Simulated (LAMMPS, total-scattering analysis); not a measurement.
**Mo33V43Cr24: S(Q) and G(r) from molecular dynamics**

The model: classical molecular dynamics (LAMMPS) with the 2NN MEAM potential (Wang, Kwon, Kim and Lee, npj Comput. Mater. 9, 60 (2023)); 399 atoms; 399 atoms placed at random at 7.07 g/cm^3, melted at 3910 K for 8 ps, cooled at 200 K/ps. Composition: Mo 33.1, V 42.6, Cr 24.3 atom %. Production: 20 frames 0.4 ps apart at 3030 K, zero pressure.

The totals are in Faber–Ziman form. Below 4 Å⁻¹ the partials are summed on the cell's own reciprocal vectors (from 0.34 Å⁻¹) and folded with a Gaussian of σ = 0.07 Å⁻¹; above it they are transforms of g(r) out to 12.6 Å, tapered over the last 40 %. X-rays take neutral-atom form factors, neutrons coherent lengths (Mo 6.715, V -0.443, Cr 3.635 fm). G(r) = 4πrρ₀[g(r) − 1] carries the resolution of a Lorch-windowed transform up to 25 Å⁻¹. The patterns are simulated, not measured. The potential was fitted to solid alloys and has no magnetism. The cell is small: beyond half the box only the part of each shell inside it is counted, and low-Q values rest on few vectors.

Predict the density, the maxima of S(Q) and G(r), and the first shells.

Density 6.768 g/cm³, ρ₀ = 0.0617 Å⁻³. Mean square displacements over the run: Mo 24.87, V 38.69, Cr 32.13 Å²; the sample is a liquid.

Maxima of S(Q), Q in Å⁻¹ (height): X-ray: 2.80 (2.33), 5.02 (1.19), 7.65 (1.05); neutron: 2.79 (2.57), 4.99 (1.26), 7.58 (1.07).

```tsv
Q (Å⁻¹)	X-ray	neutron
0.60	0.02	0.00
0.85	0.02	0.08
1.10	0.02	0.11
1.35	0.04	0.02
1.60	0.06	-0.03
1.85	0.14	0.02
2.10	0.31	0.20
2.35	0.77	0.79
2.60	1.77	1.97
2.85	2.26	2.47
3.10	1.44	1.49
3.35	0.89	0.81
3.60	0.69	0.56
3.85	0.64	0.53
4.10	0.70	0.61
4.35	0.85	0.85
4.60	1.02	1.08
4.85	1.16	1.24
5.10	1.18	1.25
5.35	1.14	1.17
5.60	1.06	1.05
5.85	0.98	0.94
6.10	0.93	0.89
6.35	0.91	0.87
6.60	0.93	0.92
6.85	0.97	0.98
7.10	1.01	1.02
7.35	1.04	1.06
7.60	1.05	1.07
7.85	1.04	1.05
8.10	1.01	1.00
8.35	1.00	0.99
8.60	0.99	0.98
8.85	0.97	0.96
9.10	0.98	0.97
9.35	0.99	0.99
9.60	1.00	1.00
9.85	1.01	1.01
```

Maxima of G(r), r in Å (Å⁻²): X-ray: 2.70 (2.53), 5.04 (0.80), 7.31 (0.43), 9.70 (0.23); neutron: 2.73 (3.19), 5.03 (0.92), 7.30 (0.50), 9.69 (0.24).

| pair | first peak (Å) | g there | first minimum (Å) | g there | neighbours | X-ray weight (f = Z) | neutron weight |
| --- | --- | --- | --- | --- | --- | --- | --- |
| V–V | 2.58 | 1.8 | 3.62 | 0.65 | 5.0 | 0.11 | 0.00 |
| Cr–Cr | 2.59 | 2.2 | 3.68 | 0.59 | 2.9 | 0.04 | 0.09 |
| Mo–Cr | 2.60 | 2.3 | 3.72 | 0.54 | 3.1 Cr per Mo, 4.2 Mo per Cr | 0.19 | 0.46 |
| Mo–V | 2.62 | 2.2 | 3.88 | 0.64 | 6.0 V per Mo, 4.6 Mo per V | 0.31 | -0.10 |
| V–Cr | 2.65 | 2.0 | 3.84 | 0.68 | 3.4 Cr per V, 6.0 V per Cr | 0.13 | -0.04 |
| Mo–Mo | 2.71 | 3.0 | 3.62 | 0.44 | 4.3 | 0.22 | 0.58 |

Bonded neighbours (only these pairs count: cutoffs Mo–Mo 3.62 Å, Mo–V 3.88 Å, Mo–Cr 3.72 Å, V–V 3.62 Å, V–Cr 3.84 Å, Cr–Cr 3.68 Å): Mo: 10 0.6 %, 11 6.3 %, 12 17 %, 13 30 %, 14 29 %, 15 14 %, 16 3.9 %, 17 0.5 %; V: 10 1.8 %, 11 8.4 %, 12 22 %, 13 32 %, 14 23 %, 15 9.5 %, 16 2.4 %; Cr: 10 1.3 %, 11 7.2 %, 12 22 %, 13 32 %, 14 24 %, 15 11 %, 16 2.3 %. For Mo–Mo, Mo–V, Mo–Cr and V–V g doesn't fall to zero at the cutoff, so those shares hang on where it is put.

With 13.2 neighbours, Q₁r₁ = 7.6 (Q₁ = 2.80 Å⁻¹, r₁ = 2.70 Å from G(r)) and Q₂/Q₁ = 1.79 this is dense packing: simple liquids give about 7.7 and 1.85.

Cost of the run (LAMMPS, dynamics of 33627 steps in all, V170Cr97Mo132, 399 atoms): 3.1 min of wall time on 1 thread of Arm Neoverse V2, shared host.

[Logs are printed without paths, hosts, clocks, repeated set-up lines and the standing remarks that a program may print on its own settings, such as how far it seeks lower states.]
